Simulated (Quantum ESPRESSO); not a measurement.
Computed results, one entry a study.

```json
{"subject": "E(M) of CeMg2Si2", "lattice_ang": [[4.25, 0.0, 0.0], [0.0, 4.25, 0.0], [0.0, 0.0, 5.765]], "atoms": [["Ce", 0.0, 0.0, 0.0], ["Mg", 0.0, 0.5, 0.5], ["Mg", 0.5, 0.0, 0.5], ["Si", 0.5, 0.5, 0.24], ["Si", 0.5, 0.5, 0.76]], "method": "PBE; plane waves with SSSP 1.3 efficiency PBE potentials, no spin-orbit coupling (and 1 further level or step)", "program": "Quantum ESPRESSO 7.5", "settings_of_one_run": "SSSP 1.3 efficiency PBE, cutoff 680.28 eV, 6×6×6 k-mesh, 21 bands, fermi-dirac occupations, smearing width 0.136 eV, collinear spin, SCF threshold 1.00e-8, starting moments 1 0 0 0 0 μB", "cost": "11 runs, 34 min in all on 2 MPI ranks of Arm Neoverse V2, shared host (the runs of this entry)", "notes": "The run is spin-polarised, with a total moment of 0.69 μB a cell (absolute 0.77). Known weakness: open f shell state may not be lowest. The cell holds one seeded atom, so opposed orders, which may lie lower, cannot form in it. Open 4f shells have many stationary orbital fillings, so the state need not be the lowest, and spin-only moments miss the orbital part. Without a U the 4f states are treated as itinerant, which they seldom are.", "results": {"moment_of_the_free_run": "0.69 μB a cell", "energy_at_zero_total_moment": "11.3 meV a cell over the lowest", "delta_e_delta_m2_from_the_lowest_point_to_0p97_and_to_0p49_mu_b": "89 and 60 meV/μB²"}}
```

[Logs and program files are shortened in this print: banners, set-up blocks, solver, clock and traceback lines can be left out without a mark of their own.]

[Logs are printed without paths, hosts, clocks, repeated set-up lines and the standing remarks that a program may print on its own settings, such as how far it seeks lower states.]

[Hosts, paths, dates, database ids (printed as entryN), source tags and the programs' standing remarks are cut or masked in the printed files.]

[Where a cell is said to come from a database of computed structures, the database is the Materials Project.]
